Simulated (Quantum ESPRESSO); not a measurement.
# NiPSe3: parallel and opposed starts, part 2 of 2

A self-consistent run ends on one state, which hangs on the start. Several orders of NiPSe3 are started in Quantum ESPRESSO and their energies compared.

Quantum ESPRESSO 7.5; PBE with U = 6 eV on Ni d (ortho-atomic projectors); plane waves with GBRV 1.5 PBE potentials, no spin-orbit coupling.

So far: The structure; Start 1: ferro ++.

### 3. Run 2, typed as antiferro +−

File pw.in:

```
&CONTROL
  calculation = 'scf'
  prefix = 'pwscf'
  outdir = './tmp'
  pseudo_dir = './pseudo'
  disk_io = 'nowf'
/
&SYSTEM
  ibrav = 0
  celldm(1) = 8
  nat = 10
  ntyp = 4
  ecutwfc = 40
  ecutrho = 280
  nbnd = 55
  occupations = 'smearing'
  smearing = 'fd'
  degauss = 0.00367493
  nspin = 2
  starting_magnetization(1) = 0.1111
  starting_magnetization(2) = -0.1111
  starting_magnetization(3) = 0
  starting_magnetization(4) = 0
/
&ELECTRONS
  conv_thr = 2d-08
  electron_maxstep = 150
  mixing_beta = 0.3
/
ATOMIC_SPECIES
Ni1    58.6934 ni_pbe_v1.4.uspp.F.UPF
Ni2    58.6934 ni_pbe_v1.4.uspp.F.UPF
P      30.9738 p_pbe_v1.5.uspp.F.UPF
Se     78.9710 se_pbe_v1.uspp.F.UPF
CELL_PARAMETERS alat
   0.7275873130345   -1.2610132980997    0.0000000000000
   0.7275873130345    1.2610132980997    0.0000000000000
  -0.4836572129840    0.0000000000000    1.5644662278394
ATOMIC_POSITIONS crystal
Ni1     0.3333510000    0.6666490000    0.0000000000
Ni2     0.6666490000    0.3333510000    0.0000000000
P       0.9435870000    0.9435870000    0.8307960000
P       0.0564130000    0.0564130000    0.1692040000
Se      0.2815500000    0.2815500000    0.7688510000
Se      0.7184500000    0.7184500000    0.2311490000
Se      0.9227560000    0.5644540000    0.7689520000
Se      0.5644540000    0.9227560000    0.7689520000
Se      0.0772440000    0.4355460000    0.2310480000
Se      0.4355460000    0.0772440000    0.2310480000
K_POINTS automatic
6 6 6 0 0 0
HUBBARD {ortho-atomic}
U Ni1-3d 6.0000
U Ni2-3d 6.0000
```

Command:

```console
$ OMP_NUM_THREADS=1 mpirun -n 4 pw.x -nk 4 -in pw.in > pw.out
```

The program printed:

```text
[banner, memory and clock lines left out]
Program PWSCF v.7.5 starts

     Message from routine setup:
     using ibrav=0 with symmetry is DISCOURAGED, use correct ibrav instead

     bravais-lattice index     =            0
     lattice parameter (alat)  =       8.0000  a.u.
     unit-cell volume          =    1469.8429 (a.u.)^3
     number of atoms/cell      =           10
     number of atomic types    =            4
     number of electrons       =        82.00
     number of Kohn-Sham states=           55
     kinetic-energy cutoff     =      40.0000  Ry
     charge density cutoff     =     280.0000  Ry
     scf convergence threshold =      2.0E-08
     mixing beta               =       0.3000
     number of iterations used =            8  plain     mixing
     Exchange-correlation= SLA  PW   PBE  PBE
                           (   1   4   3   4   0   0   0)
     Hubbard projectors: ortho-atomic
     Hubbard parameters of DFT+U (Dudarev formulation) in eV:
     U(Ni1-3d) =  6.0000
     U(Ni2-3d) =  6.0000

     Internal variables: lda_plus_u =T, lda_plus_u_kind = 0

     Internal variables: orbital_resolved =F, hub_pot_fix =F, apply_U = F

     celldm(1)=   8.000000  celldm(2)=   0.000000  celldm(3)=   0.000000
     celldm(4)=   0.000000  celldm(5)=   0.000000  celldm(6)=   0.000000

     crystal axes: (cart. coord. in units of alat)
               a(1) = (   0.727587  -1.261013   0.000000 )
               a(2) = (   0.727587   1.261013   0.000000 )
               a(3) = (  -0.483657   0.000000   1.564466 )

     reciprocal axes: (cart. coord. in units 2 pi/alat)
               b(1) = (  0.687203 -0.396507  0.212450 )
               b(2) = (  0.687203  0.396507  0.212450 )
               b(3) = ( -0.000000  0.000000  0.639196 )

     PseudoPot. # 1 for Ni read from file:
     ni_pbe_v1.4.uspp.F.UPF
     Pseudo is Ultrasoft + core correction, Zval = 18.0

     PseudoPot. # 2 for Ni read from file:
     ni_pbe_v1.4.uspp.F.UPF
     Pseudo is Ultrasoft + core correction, Zval = 18.0

     PseudoPot. # 3 for P  read from file:
     p_pbe_v1.5.uspp.F.UPF
     Pseudo is Ultrasoft + core correction, Zval =  5.0

     PseudoPot. # 4 for Se read from file:
     se_pbe_v1.uspp.F.UPF
     Pseudo is Ultrasoft + core correction, Zval =  6.0

     atomic species   valence    mass     pseudopotential
     Ni1              18.00    58.69340     Ni( 1.00)
     Ni2              18.00    58.69340     Ni( 1.00)
     P                 5.00    30.97380     P ( 1.00)
     Se                6.00    78.97100     Se( 1.00)

     Starting magnetic structure
     atomic species   magnetization
     Ni1             0.111
     Ni2            -0.111
     P               0.000
     Se              0.000

      2 Sym. Ops. (no inversion) found

   Cartesian axes

     site n.     atom                  positions (alat units)
         1        Ni1    tau(   1) = (   0.7275873   0.4202932   0.0000000  )
         2        Ni2    tau(   2) = (   0.7275873  -0.4202932   0.0000000  )
         3        P      tau(   3) = (   0.9712634   0.0000000   1.2997523  )
         4        P      tau(   4) = (   0.0002540  -0.0000000   0.2647139  )
         5        Se     tau(   5) = (   0.0378441   0.0000000   1.2028414  )
         6        Se     tau(   6) = (   0.9336733   0.0000000   0.3616248  )
         7        Se     tau(   7) = (   0.7101659  -0.4518236   1.2029994  )
         8        Se     tau(   8) = (   0.7101659   0.4518236   1.2029994  )
         9        Se     tau(   9) = (   0.2613515   0.4518236   0.3614668  )
        10        Se     tau(  10) = (   0.2613515  -0.4518236   0.3614668  )

     number of k points=    68  Fermi-Dirac smearing, width (Ry)=  0.0037
                       cart. coord. in units 2pi/alat
        k(    1) = (   0.0000000   0.0000000   0.0000000), wk =   0.0046296
        k(    2) = (   0.0000000   0.0000000   0.1065326), wk =   0.0092593
        k(    3) = (   0.0000000   0.0000000   0.2130652), wk =   0.0092593
        k(    4) = (   0.0000000   0.0000000  -0.3195978), wk =   0.0046296
        k(    5) = (   0.1145338   0.0660844   0.0354083), wk =   0.0185185
        [... 63 further k-points ...]

     Dense  grid:   116123 G-vectors     FFT dimensions: (  64,  64,  72)

     Smooth grid:    50317 G-vectors     FFT dimensions: (  48,  48,  54)

     Check: negative core charge=   -0.000002
     Generating pointlists ...
     new r_m :   0.2437 (alat units)  1.9496 (a.u.) for type    1
     new r_m :   0.2437 (alat units)  1.9496 (a.u.) for type    2
     new r_m :   0.2184 (alat units)  1.7471 (a.u.) for type    3
     new r_m :   0.2189 (alat units)  1.7512 (a.u.) for type    4

     Initial potential from superposition of free atoms

     starting charge      77.9993, renormalised to      82.0000

     STARTING HUBBARD OCCUPATIONS:

     =================== HUBBARD OCCUPATIONS ===================
     ------------------------ ATOM    1 ------------------------
     Tr[ns(  1)] (up, down, total) =   5.00000  3.00000  8.00000
     Atomic magnetic moment for atom   1 =   2.00000
     [... lines left out ...]
     ------------------------ ATOM    2 ------------------------
     Tr[ns(  2)] (up, down, total) =   3.00000  5.00000  8.00000
     Atomic magnetic moment for atom   2 =  -2.00000
     [... lines left out ...]
     Number of occupied Hubbard levels =   16.0000

     Atomic wfc used for Hubbard projectors are orthogonalized

     Starting wfcs are   58 randomized atomic wfcs

     Self-consistent Calculation

     iteration #  1     ecut=    40.00 Ry     beta= 0.30
     Davidson diagonalization with overlap
     ethr =  1.00E-02,  avg # of iterations =  3.9

     =================== HUBBARD OCCUPATIONS ===================
     ------------------------ ATOM    1 ------------------------
     Tr[ns(  1)] (up, down, total) =   4.38849  0.85019  5.23868
     Atomic magnetic moment for atom   1 =   3.53829
     [... lines left out ...]
     ------------------------ ATOM    2 ------------------------
     Tr[ns(  2)] (up, down, total) =   0.85025  4.38826  5.23852
     Atomic magnetic moment for atom   2 =  -3.53801
     [... lines left out ...]
     Number of occupied Hubbard levels =   10.4772

     total energy              =    -969.86872839 Ry
     estimated scf accuracy    <      26.69474902 Ry

     total magnetization       =    -0.00 Bohr mag/cell
     absolute magnetization    =     7.54 Bohr mag/cell

     iteration #  2     ecut=    40.00 Ry     beta= 0.30
     Davidson diagonalization with overlap
     ethr =  1.00E-02,  avg # of iterations =  3.0

     total energy              =    -977.32266647 Ry
     estimated scf accuracy    <      27.10313740 Ry

     total magnetization       =    -0.00 Bohr mag/cell
     absolute magnetization    =     0.33 Bohr mag/cell

     [... further iterations left out ...]

     iteration # 20     ecut=    40.00 Ry     beta= 0.30
     Davidson diagonalization with overlap
     ethr =  1.46E-10,  avg # of iterations =  2.0

     total energy              =    -979.00441686 Ry
     estimated scf accuracy    <       0.00000003 Ry

     total magnetization       =     0.00 Bohr mag/cell
     absolute magnetization    =     3.53 Bohr mag/cell

     iteration # 21     ecut=    40.00 Ry     beta= 0.30
     Davidson diagonalization with overlap
     ethr =  3.74E-11,  avg # of iterations =  2.7

     Magnetic moment per site  (integrated on atomic sphere of radius R)
     atom   1 (R=0.244)  charge= 16.5502  magn=  1.3989
     atom   2 (R=0.244)  charge= 16.5502  magn= -1.3989
     atom   3 (R=0.218)  charge=  2.5209  magn= -0.0000
     atom   4 (R=0.218)  charge=  2.5209  magn= -0.0000
     atom   5 (R=0.219)  charge=  3.0003  magn= -0.0000
     atom   6 (R=0.219)  charge=  3.0003  magn= -0.0000
     atom   7 (R=0.219)  charge=  2.9994  magn=  0.0004
     atom   8 (R=0.219)  charge=  2.9994  magn= -0.0004
     atom   9 (R=0.219)  charge=  2.9994  magn= -0.0004
     atom  10 (R=0.219)  charge=  2.9994  magn=  0.0004

     End of self-consistent calculation

     =================== HUBBARD OCCUPATIONS ===================
     ------------------------ ATOM    1 ------------------------
     Tr[ns(  1)] (up, down, total) =   4.93561  3.54966  8.48527
     Atomic magnetic moment for atom   1 =   1.38596
     [... lines left out ...]
     ------------------------ ATOM    2 ------------------------
     Tr[ns(  2)] (up, down, total) =   3.54968  4.93561  8.48530
     Atomic magnetic moment for atom   2 =  -1.38593
     [... lines left out ...]
     Number of occupied Hubbard levels =   16.9706

     Number of k-points >= 100: set verbosity='high' to print the bands.

     the Fermi energy is     7.1480 ev

!    total energy              =    -979.00441699 Ry
     estimated scf accuracy    <       0.00000002 Ry
     smearing contrib. (-TS)   =      -0.00000012 Ry
     internal energy E=F+TS    =    -979.00441687 Ry

     The total energy is F=E-TS. E is the sum of the following terms:
     one-electron contribution =    -802.87491881 Ry
     hartree contribution      =     433.70701721 Ry
     xc contribution           =    -261.37711444 Ry
     ewald contribution        =    -348.70158704 Ry
     Hubbard energy            =       0.24218621 Ry

     total magnetization       =    -0.00 Bohr mag/cell
     absolute magnetization    =     3.53 Bohr mag/cell

     convergence has been achieved in  21 iterations
```

Elapsed: 11 min, on 4 MPI ranks of Arm Neoverse V1, shared host; peak memory 1.8 GiB.

Spin moment in the atom's sphere by atom:

| atom | spin moment in the atom's sphere (μB) |
| --- | --- |
| Ni1 | 1.40 |
| Ni2 | -1.40 |
| P3 | 0.00 |
| P4 | 0.00 |
| Se5 | 0.00 |
| Se6 | 0.00 |
| Se7 | 0.00 |
| Se8 | 0.00 |
| Se9 | 0.00 |
| Se10 | 0.00 |

Numbers from this step:

- smearing term TS: 1.64e-6 eV
- magnetization: 0 μB
- absolute magnetization: 3.528 μB
- final state: antiferromagnetic

### 4. Start 3: no spin polarisation

pw.in, as its differences from that of step 3:

```diff
@@ -11,3 +11,3 @@
   nat = 10
-  ntyp = 4
+  ntyp = 3
   ecutwfc = 40
@@ -18,7 +18,2 @@
   degauss = 0.00367493
-  nspin = 2
-  starting_magnetization(1) = 0.1111
-  starting_magnetization(2) = -0.1111
-  starting_magnetization(3) = 0
-  starting_magnetization(4) = 0
 /
@@ -30,4 +25,3 @@
 ATOMIC_SPECIES
-Ni1    58.6934 ni_pbe_v1.4.uspp.F.UPF
-Ni2    58.6934 ni_pbe_v1.4.uspp.F.UPF
+Ni     58.6934 ni_pbe_v1.4.uspp.F.UPF
 P      30.9738 p_pbe_v1.5.uspp.F.UPF
@@ -39,4 +33,4 @@
 ATOMIC_POSITIONS crystal
-Ni1     0.3333510000    0.6666490000    0.0000000000
-Ni2     0.6666490000    0.3333510000    0.0000000000
+Ni      0.3333510000    0.6666490000    0.0000000000
+Ni      0.6666490000    0.3333510000    0.0000000000
 P       0.9435870000    0.9435870000    0.8307960000
@@ -52,3 +46,2 @@
 HUBBARD {ortho-atomic}
-U Ni1-3d 6.0000
-U Ni2-3d 6.0000
+U Ni-3d 6.0000
```

The program printed:

```text
     [... lines left out ...]
Program PWSCF v.7.5 starts
     [... lines left out ...]
     number of atoms/cell      =           10
     [... lines left out ...]
     number of electrons       =        82.00
     number of Kohn-Sham states=           55
     kinetic-energy cutoff     =      40.0000  Ry
     charge density cutoff     =     280.0000  Ry
     scf convergence threshold =      2.0E-08
     [... lines left out ...]
      4 Sym. Ops., with inversion, found
     [... lines left out ...]
     number of k points=    68  Fermi-Dirac smearing, width (Ry)=  0.0037
     [... lines left out ...]
     iteration # 22     ecut=    40.00 Ry     beta= 0.30
     [... lines left out ...]
     Tr[ns(  1)] =   8.83297
     [... lines left out ...]
     Tr[ns(  2)] =   8.83297
     [... lines left out ...]
     the Fermi energy is     7.0932 ev
!    total energy              =    -978.86647865 Ry
     estimated scf accuracy    <          1.4E-09 Ry
     smearing contrib. (-TS)   =      -0.00427560 Ry
     [... lines left out ...]
     convergence has been achieved in  22 iterations
```

Run time: 5.9 min. Hardware: 4 MPI ranks; peak memory 1.2 GiB.

Read from the output:

```yaml
smearing_term_ts: 0.05817 eV
final_state: non-magnetic (no spin polarisation)
```

### 5. Energies of the orders

An order is kept where moments of 0.15 μB or more survive with the typed signs; meshes match where a doubled cell samples the same k points as the first cell.

Orders:

| start | final state | typed order kept | energy over the lowest (meV a seeded atom) | largest site moment (μB) | net moment (μB a cell of the first run) | mesh matched | CPU time (s) |
| --- | --- | --- | --- | --- | --- | --- | --- |
| ferro ++ | ferromagnetic | yes | 39.04 | 1.432 | 3.999 | yes | 2639 |
| antiferro +- | antiferromagnetic | yes | 0 | 1.399 | 0 | yes | 2532 |
| no spin polarisation | non-magnetic | - | 938.4 | 0 | 0 | yes | 1416 |

### 6. Occupations of the corrected shells in the lowest state

Occupations of the Hubbard shells:

| block | type | shell | spin | electrons | occupation numbers |
| --- | --- | --- | --- | --- | --- |
| 1 | Ni1 | 3d | up | 4.936 | 0.985 0.985 0.988 0.988 0.990 |
| 1 | Ni1 | 3d | down | 3.55 | 0.300 0.311 0.977 0.977 0.984 |
| 2 | Ni2 | 3d | up | 3.55 | 0.301 0.311 0.977 0.977 0.984 |
| 2 | Ni2 | 3d | down | 4.936 | 0.985 0.985 0.988 0.988 0.990 |

### 7. Outcome

```
lowest state found                       : antiferromagnetic (from antiferro +-)
largest site moment                      : 1.40 μB
next state with moments                  : ferromagnetic, 39.0 meV a seeded atom higher
state without moments (under the same U) : 938 meV a seeded atom higher
```

In words: Under a U the spinless run pays the Hubbard penalty of a partly filled shell, so its energy overstates what forming the moments gains. Only these 3 starts were compared; other wavevectors, canted and longer-period orders were not.

[Logs and program files are shortened in this print: banners, set-up blocks, solver, clock and traceback lines can be left out without a mark of their own.]

[Logs are printed without paths, hosts, clocks, repeated set-up lines and the standing remarks that a program may print on its own settings, such as how far it seeks lower states.]

[Hosts, paths, dates, database ids (printed as entryN), source tags and the programs' standing remarks are cut or masked in the printed files.]

[Where a cell is said to come from a database of computed structures, the database is the Materials Project.]
